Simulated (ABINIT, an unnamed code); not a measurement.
# H (I4/mmm): Raman and infrared activity, part 2 of 3

Which lines does H (I4/mmm) show in Raman and infrared spectra?

ABINIT 10.8.3; DFT LDA, scalar-relativistic, plane waves, HGH norm-conserving pseudopotentials.

So far. Step 3 (Relaxing the cell and atoms): The volume changes by -34.8 % in this run and stands -34.8 % from the first cell. The relaxed cell has a = 2.817, c = 3.873 Å (conventional setting).

## 6. Linear response at Γ

The derivative of the wavefunctions by k comes first, since the response to a field is built on it; then the field and the displacements that symmetry doesn't supply are solved at q = 0. By the 2n+1 theorem the first-order wavefunctions also give third derivatives: Raman tensors and the non-linear susceptibility.

It reads the wavefunctions written in step 4.

File dfpt_gamma.abi:

```
ndtset 3

# common to the responses
getwfk_filepath "gso_WFK"
kptopt 2
nqpt 1
qpt 0.0 0.0 0.0
asr 0
chneut 0

# d/dk
rfelfd1 2
rfdir1 1 1 1
iscf1 -3
tolwfr1 1.0d-20

# displacements, field
rfphon2 1
rfatpol2 1 2
rfdir2 1 1 1
rfelfd2 3
getddk2 1
tolvrs2 1.0d-10
prepanl2 1
prtden2 1

# third order
optdriver3 5
getden_filepath3 "gso_DEN"
get1den3 2
get1wf3 2
getddk3 1
d3e_pert1_elfd3 1
d3e_pert1_phon3 1
d3e_pert1_atpol3 1 2
d3e_pert1_dir3 1 1 1
d3e_pert2_elfd3 1
d3e_pert2_dir3 1 1 1
d3e_pert3_elfd3 1
d3e_pert3_dir3 1 1 1
usepead3 1
tolvrs3 1.0d-10

# basis, mesh and filling
ecut 35.0
ecutsm 0.5
ixc 7
ngkpt 8 8 8
nshiftk 1
shiftk 0.5 0.5 0.5
istwfk *1
occopt 1
nband 1
nstep 100
diemac 9.0
prtebands 0
prtgsr 0

# cell and atoms
acell 3*1.0 Angstrom
rprim 
    -1.408336961 1.408336961 1.936647414
    1.408336961 -1.408336961 1.936647414
    1.408336961 1.408336961 -1.936647414
ntypat 1
znucl 1
natom 2
typat 1 1
xred 
    0.9001007633 0.9001007633 0.0
    0.0998992367 0.0998992367 0.0
pp_dirpath "./pseudo"
pseudos "H.hgh"
```

Launch:

```bash
$ OMP_NUM_THREADS=1 mpirun -n 2 abinit dfpt_gamma.abi > dfpt_gamma.log
```

Numbers of over 12 decimals in the logs are rounded to 6 here.

dfpt_gamma.abo, the main output file:

```text
[banners, grids, parts of the stress and lines that vanish by symmetry left out]
- input  file    -> dfpt_gamma.abi
- output file    -> dfpt_gamma.abo
- root for input  files -> dfpt_gammai
[...]
DATASET    1 : space group I4/m m m (#139); Bravais tI (body-center tetrag.)
[...]
nfft =       27000          nkpt =         256
[...]
DATASET    2 : space group I4/m m m (#139); Bravais tI (body-center tetrag.)
[...]
nfft =       27000          nkpt =         256
[...]
DATASET    3 : space group I4/m m m (#139); Bravais tI (body-center tetrag.)
[...]
mpw =        1039          nfft =       27000          nkpt =         256
[...]
== DATASET  1 ==================================================================
[...]
cutoff_energies: {ecut:  35.0, pawecutdg:  -1.0, }
[...]
Exchange-correlation functional for the present dataset will be:
  LDA: Perdew-Wang 92 LSD fit to Ceperley-Alder data - ixc=7
[...]
-  1.00000   1.00000     10605                znucl, zion, pspdat
[...]
Perturbation : derivative vs k along direction   1
[...]
-ETOT  1  -4.498598     -4.499E+00 2.333E+01 0.000E+00
 ETOT  2  -4.500810     -2.213E-03 4.758E-02 0.000E+00
 ETOT  3  -4.500810     -2.396E-07 1.078E-07 0.000E+00
 ETOT  4  -4.500810     -6.139E-11 1.322E-10 0.000E+00
 ETOT  5  -4.500810     -6.217E-15 1.222E-14 0.000E+00
[...]
At SCF step    7   max residual=  9.93E-21 < tolwfr=  1.00E-20 =>converged.
[...]
Perturbation : derivative vs k along direction   2
[...]
-ETOT  1  -4.498598     -4.499E+00 2.333E+01 0.000E+00
[...]
At SCF step    7   max residual=  9.93E-21 < tolwfr=  1.00E-20 =>converged.
[...]
Perturbation : derivative vs k along direction   3
[...]
-ETOT  1  -5.903134     -5.903E+00 5.796E+00 0.000E+00
[...]
At SCF step    7   max residual=  9.84E-21 < tolwfr=  1.00E-20 =>converged.
[...]
1        1       1.2199098755    0.0000000000
     1        2      -0.3223088664   -0.0000000000
     1        3      -0.6171593593    0.0000000000
     2        1      -0.3223088664   -0.0000000000
     2        2       1.2199098755    0.0000000000
     2        3      -0.6171593593   -0.0000000000
     3        1      -0.6171593593    0.0000000000
     3        2      -0.6171593593   -0.0000000000
     3        3       2.3068306501    0.0000000000
[...]
== DATASET  2 ==================================================================
[...]
cutoff_energies: {ecut:  35.0, pawecutdg:  -1.0, }
[...]
Exchange-correlation functional for the present dataset will be:
  LDA: Perdew-Wang 92 LSD fit to Ceperley-Alder data - ixc=7
[...]
Perturbation : displacement of atom   1   along direction   1
[...]
-ETOT  1   4.816117     -3.109E+01 1.586E-01 2.593E+03
[...]
At SCF step    9       vres2   =  1.26E-12 < tolvrs=  1.00E-10 =>converged.
[...]
Perturbation : homogeneous electric field along direction   1
[...]
-ETOT  1  -17.380679852914     -1.738E+01 6.574E-01 1.448E+03
[...]
At SCF step    8       vres2   =  3.04E-12 < tolvrs=  1.00E-10 =>converged.
[...]
Perturbation : homogeneous electric field along direction   2
[...]
-ETOT  1  -17.380679852778     -1.738E+01 6.574E-01 1.448E+03
[...]
At SCF step    8       vres2   =  3.04E-12 < tolvrs=  1.00E-10 =>converged.
[...]
Perturbation : homogeneous electric field along direction   3
[...]
-ETOT  1  -20.185840809481     -2.019E+01 3.406E-01 5.648E+02
[...]
ETOT  6  -20.336343343849     -6.631E-11 6.934E-13 1.607E-08
 ETOT  7  -20.336343343850     -8.740E-13 7.840E-15 7.310E-11
 At SCF step    7       vres2   =  7.31E-11 < tolvrs=  1.00E-10 =>converged.
[...]
Dielectric tensor, in cartesian coordinates,
[...]
1    4   1    4         1.8843894893        -0.0000000000
   1    4   2    4         0.0000000000        -0.0000000000
   1    4   3    4         0.0000000000        -0.0000000000
   2    4   1    4        -0.0000000000        -0.0000000000
   2    4   2    4         1.8843894893        -0.0000000000
   2    4   3    4        -0.0000000000        -0.0000000000
   3    4   1    4        -0.0000000000        -0.0000000000
   3    4   2    4        -0.0000000000        -0.0000000000
   3    4   3    4         2.3000353027        -0.0000000000
  Effective charges, in cartesian coordinates,
[...]
1    1   1    4         0.0000060872         0.0000000000
   2    1   1    4         0.0000000000         0.0000000000
   3    1   1    4         0.0000000000         0.0000000000
   1    2   1    4         0.0000060872         0.0000000000
   2    2   1    4         0.0000000000         0.0000000000
[...]
Effective charges, in cartesian coordinates,
[...]
2    4   1    2        -0.0000000000         0.0000000000
   3    4   1    2         0.0000000000         0.0000000000
   1    4   2    2         0.0000000000         0.0000000000
   2    4   2    2         0.0000060876         0.0000000000
   3    4   2    2         0.0000000000         0.0000000000
   1    4   3    2         0.0000000000         0.0000000000
   2    4   3    2        -0.0000000000         0.0000000000
   3    4   3    2        -0.0000330105         0.0000000000
  Phonon wavevector (reduced coordinates) :  0.00000  0.00000  0.00000
 Phonon energies in Hartree :
[...]
Phonon frequencies in cm-1    :
- -1.172527E-01  1.554602E-01  1.554611E-01  2.122361E+02  2.122361E+02
-  4.017572E+03
  Phonon at Gamma, with non-analyticity in the
[...]
Phonon energies in Hartree :
[...]
Phonon frequencies in cm-1    :
- -1.172527E-01  1.554602E-01  1.558625E-01  2.122361E+02  2.122361E+02
-  4.017572E+03
  Phonon at Gamma, with non-analyticity in the
[...]
Phonon energies in Hartree :
[...]
Phonon frequencies in cm-1    :
- -1.172527E-01  1.554611E-01  1.558616E-01  2.122361E+02  2.122361E+02
-  4.017572E+03
  Phonon at Gamma, with non-analyticity in the
[...]
Phonon energies in Hartree :
[...]
Phonon frequencies in cm-1    :
- -1.036231E-01  1.554602E-01  1.554611E-01  2.122361E+02  2.122361E+02
-  4.017572E+03
[...]
== DATASET  3 ==================================================================
[...]
cutoff_energies: {ecut:  35.0, pawecutdg:  -1.0, }
[...]
Exchange-correlation functional for the present dataset will be:
  LDA: Perdew-Wang 92 LSD fit to Ceperley-Alder data - ixc=7
[...]
j1 : displacement of atom   1 along direction   1
[...]
j1 : displacement of atom   1 along direction   1
[...]
j1 : displacement of atom   1 along direction   1
[...]
j2 : displacement of atom   1 along direction   1
[...]
j2 : displacement of atom   1 along direction   1
[...]
j2 : displacement of atom   1 along direction   1
[...]
j2 : displacement of atom   1 along direction   1
[...]
j2 : displacement of atom   1 along direction   1
[...]
j2 : displacement of atom   1 along direction   1
[...]
1          1        0.000000000       -0.000000000       -0.032812801
[...]
1          2        0.000000000       -0.000000000        0.000000000
[...]
1          3       -0.068472993       -0.000000000        0.000000000
[...]
2          1       -0.000000000       -0.000000000        0.032812802
[...]
2          2        0.000000000       -0.000000001        0.000000000
[...]
2          3        0.068472993       -0.000000000        0.000000000
[...]
strten2     0.0000000000E+00  0.0000000000E+00  0.0000000000E+00
           strten3     0.0000000000E+00  0.0000000000E+00  0.0000000000E+00
================================================================================
```

Read from the output:

```yaml
miss_of_the_charge_sum_rule: 6.60e-5 e
largest_acoustic_frequency_at_the_zone_centre_before_the_sum_rule: 0.16 cm⁻¹
highest_optical_zone_centre_mode_no_lo_to_term: 4018 cm⁻¹
lowest_optical_zone_centre_mode: 212.2 cm⁻¹
mean_high_frequency_dielectric_constant: 2.023
```

The Born charge (rows field, columns displacement), before the sum rule vanishes on all sites.

High-frequency dielectric tensor:

```
1.88 0.00 0.00
0.00 1.88 0.00
0.00 0.00 2.30
```

The acoustic modes at Γ come out as far as 0.2 cm⁻¹ from zero, where they should vanish, a small numerical error; the Born charges miss their sum rule by 6.6e-5 e, which is good.

## 7. Zone-centre analysis

anaddb reads the merged derivatives and imposes the acoustic sum rule.

File anaddb.abi:

```
ddb_filepath "gamma_DDB"
output_file "anaddb.abo"
outdata_prefix "anaddb"
asr 1
chneut 1
enunit 2
eivec 1
nph1l 1
qph1l 0.0 0.0 0.0 1.0
dieflag 1
nph2l 3
qph2l 
    1.0 0.0 0.0 0.0
    0.0 0.0 1.0 0.0
    1.0 1.0 1.0 0.0
nlflag 1
ramansr 1
alphon 1
prtmbm 1
```

File mrgddb.in:

```
gamma_DDB
merged
3
dfpt_gammao_DS2_DDB
dfpt_gammao_DS3_DDB
gso_DDB
```

Launch:

```bash
$ mrgddb < mrgddb.in > mrgddb.log
$ OMP_NUM_THREADS=1 anaddb anaddb.abi > anaddb.log
```

anaddb.abo, the main output file:

```text
[banners, grids, parts of the stress and lines that vanish by symmetry left out]
-outvars_anaddb: echo values of input variables ----------------------

 Flags :
[...]
Dielectric Tensor and Effective Charges
[...]
Effective charge tensors after
[...]
1          1        0.000000000       -0.000000000       -0.032812802
[...]
1          2       -0.000000000        0.000000000        0.000000000
[...]
1          3       -0.068472993       -0.000000000        0.000000000
[...]
2          1       -0.000000000        0.000000000        0.032812802
[...]
2          2        0.000000000       -0.000000000       -0.000000000
[...]
2          3        0.068472993        0.000000000       -0.000000000
[...]
Phonon wavevector (reduced coordinates) :  0.00000  0.00000  0.00000
 Phonon energies in Hartree :
[...]
Phonon energies in meV     :
-  0.000000E+00  0.000000E+00  0.000000E+00  2.631392E+01  2.631392E+01
-  4.981154E+02
 Phonon frequencies in cm-1    :
-  0.000000E+00  0.000000E+00  0.000000E+00  2.122361E+02  2.122361E+02
-  4.017572E+03
 Phonon frequencies in Thz     :
-  0.000000E+00  0.000000E+00  0.000000E+00  6.362677E+00  6.362677E+00
-  1.204438E+02
 Phonon energies in Kelvin  :
-  0.000000E+00  0.000000E+00  0.000000E+00  3.053603E+02  3.053603E+02
-  5.780390E+03
[...]
-  1  0.00000000E+00  8.57084400E-05  1.64961178E-02
-     0.00000000E+00  0.00000000E+00  0.00000000E+00
-  2  0.00000000E+00  8.57084400E-05  1.64961178E-02
-     0.00000000E+00  0.00000000E+00  0.00000000E+00
[...]
-  1  4.45449536E-07  1.64961178E-02 -8.57084400E-05
-     0.00000000E+00  0.00000000E+00  0.00000000E+00
-  2  4.45449536E-07  1.64961178E-02 -8.57084400E-05
-     0.00000000E+00  0.00000000E+00  0.00000000E+00
[...]
-  1  1.64963404E-02 -4.45452578E-07  0.00000000E+00
-     0.00000000E+00  0.00000000E+00  0.00000000E+00
-  2  1.64963404E-02 -4.45452578E-07  0.00000000E+00
-     0.00000000E+00  0.00000000E+00  0.00000000E+00
[...]
-  1  6.02923798E-05 -1.64962303E-02  0.00000000E+00
-     0.00000000E+00  0.00000000E+00  0.00000000E+00
-  2 -6.02923798E-05  1.64962303E-02  0.00000000E+00
-     0.00000000E+00  0.00000000E+00  0.00000000E+00
[...]
-  1  1.64962303E-02  6.02923798E-05  0.00000000E+00
-     0.00000000E+00  0.00000000E+00  0.00000000E+00
-  2 -1.64962303E-02 -6.02923798E-05  0.00000000E+00
-     0.00000000E+00  0.00000000E+00  0.00000000E+00
[...]
-     1          0.000000     0.000000     0.000000     0.000000
-     2          0.000000     0.000000     0.000000     0.000000
-     3          0.000000     0.000000     0.000000     0.000000
-     4          0.000000     0.000000     0.000000     0.000000
-     5          0.000000     0.000000     0.000000     0.000000
[...]
-   1     Real    0.0000E+00  0.0000E+00  0.0000E+00  0.0000E+00  0.0000E+00  0.0000E+00  0.0000E+00
[...]
-   2     Real    0.0000E+00  0.0000E+00  0.0000E+00  0.0000E+00  0.0000E+00  0.0000E+00  0.0000E+00
[...]
-   3     Real    0.0000E+00  0.0000E+00  0.0000E+00  0.0000E+00  0.0000E+00  0.0000E+00  0.0000E+00
[...]
-   4     Real    0.0000E+00  0.0000E+00  0.0000E+00  0.0000E+00  0.0000E+00  0.0000E+00  0.0000E+00
[...]
-   5     Real    0.0000E+00  0.0000E+00  0.0000E+00  0.0000E+00  0.0000E+00  0.0000E+00  0.0000E+00
[...]
-        -0.000000000      -0.000000000       0.000000000
-        -0.000000000      -0.000000000       0.000000000
-         0.000000000       0.000000000      -0.000000000
[...]
-         0.000000000       0.000000000       0.000000000
[...]
Phonon at Gamma, with non-analyticity in the
[...]
Phonon energies in Hartree :
[...]
Phonon energies in meV     :
-  0.000000E+00  0.000000E+00  0.000000E+00  2.631392E+01  2.631392E+01
-  4.981154E+02
 Phonon frequencies in cm-1    :
-  0.000000E+00  0.000000E+00  0.000000E+00  2.122361E+02  2.122361E+02
-  4.017572E+03
 Phonon frequencies in Thz     :
-  0.000000E+00  0.000000E+00  0.000000E+00  6.362677E+00  6.362677E+00
-  1.204438E+02
 Phonon energies in Kelvin  :
-  0.000000E+00  0.000000E+00  0.000000E+00  3.053603E+02  3.053603E+02
-  5.780390E+03
[...]
-  1  0.00000000E+00  8.57084400E-05  1.64961178E-02
[...]
-  2  0.00000000E+00  8.57084400E-05  1.64961178E-02
[...]
-  1  4.45449536E-07  1.64961178E-02 -8.57084400E-05
[...]
-  2  4.45449536E-07  1.64961178E-02 -8.57084400E-05
[...]
Phonon at Gamma, with non-analyticity in the
[...]
Phonon energies in Hartree :
[...]
Phonon energies in meV     :
-  0.000000E+00  0.000000E+00  0.000000E+00  2.631392E+01  2.631392E+01
-  4.981154E+02
 Phonon frequencies in cm-1    :
-  0.000000E+00  0.000000E+00  0.000000E+00  2.122361E+02  2.122361E+02
-  4.017572E+03
 Phonon frequencies in Thz     :
-  0.000000E+00  0.000000E+00  0.000000E+00  6.362677E+00  6.362677E+00
-  1.204438E+02
 Phonon energies in Kelvin  :
-  0.000000E+00  0.000000E+00  0.000000E+00  3.053603E+02  3.053603E+02
-  5.780390E+03
[...]
Phonon at Gamma, with non-analyticity in the
[...]
Phonon energies in Hartree :
[...]
Phonon energies in meV     :
-  0.000000E+00  0.000000E+00  0.000000E+00  2.631392E+01  2.631392E+01
-  4.981154E+02
 Phonon frequencies in cm-1    :
-  0.000000E+00  0.000000E+00  0.000000E+00  2.122361E+02  2.122361E+02
-  4.017572E+03
 Phonon frequencies in Thz     :
-  0.000000E+00  0.000000E+00  0.000000E+00  6.362677E+00  6.362677E+00
-  1.204438E+02
 Phonon energies in Kelvin  :
-  0.000000E+00  0.000000E+00  0.000000E+00  3.053603E+02  3.053603E+02
-  5.780390E+03
[...]
-  1  4.45449536E-07  1.64961178E-02 -8.57084400E-05
[...]
-  2  4.45449536E-07  1.64961178E-02 -8.57084400E-05
[...]
-  1  1.64963404E-02 -4.45452578E-07  0.00000000E+00
[...]
-  2  1.64963404E-02 -4.45452578E-07  0.00000000E+00
[...]
-  1  6.02923798E-05 -1.64962303E-02  0.00000000E+00
[...]
-  2 -6.02923798E-05  1.64962303E-02  0.00000000E+00
[...]
-  1  1.64962303E-02  6.02923798E-05  0.00000000E+00
[...]
-  2 -1.64962303E-02 -6.02923798E-05  0.00000000E+00
[...]
-        -0.000000000      -0.000000000       0.000000000
-        -0.000000000       0.000000000      -0.000000000
[...]
-         0.000000000      -0.000000000      -0.000040290
-        -0.000000000       0.000000000       0.011023466
-        -0.000040290       0.011023466      -0.000000000
[...]
-         0.000000000      -0.000000000      -0.011023466
-        -0.000000000       0.000000000      -0.000040290
-        -0.011023466      -0.000040290       0.000000000
[...]
Direction                     Dielectric constant
[...]
0.00000   0.00000   1.00000      2.30003530
   1.00000   1.00000   1.00000      2.02293809
-
```

No LO-TO term; unit eigenvectors of the mass-weighted matrix, from anaddb's displacements. Modes at Γ:

```csv
mode,frequency (cm⁻¹)
1,0.0
2,0.0
3,0.0
4,212.2
5,212.2
6,4017.6
```

Displacements in mode 4 (212.2 cm⁻¹), the largest set to 1:
```
H1   0.00 -1.00  0.00
H2   0.00  1.00  0.00
```

Displacements in mode 6 (4017.6 cm⁻¹), the largest set to 1:
```
H1   0.00  0.00  1.00
H2   0.00  0.00 -1.00
```

From anaddb's Raman susceptibilities, degenerate modes summed; transverse modes, the longitudinal lines of polar modes are not listed. Lines of the Raman spectrum (strongest = 100):

```csv
position (cm⁻¹),lines merged,"Raman activity (Å⁴/amu), powder, relative"
212,2,10
4018,1,100
```

The rule moves no optical mode by more than 0.1 cm⁻¹.

(Continued in part 3 of 3.)

[Host names and launcher messages were left out of these logs when they were recorded.]

[Logs are printed without paths, hosts, clocks, repeated set-up lines and the standing remarks that a program may print on its own settings, such as how far it seeks lower states.]

[Hosts, paths, dates, database ids (printed as entryN), source tags and the programs' standing remarks are cut or masked in the printed files.]
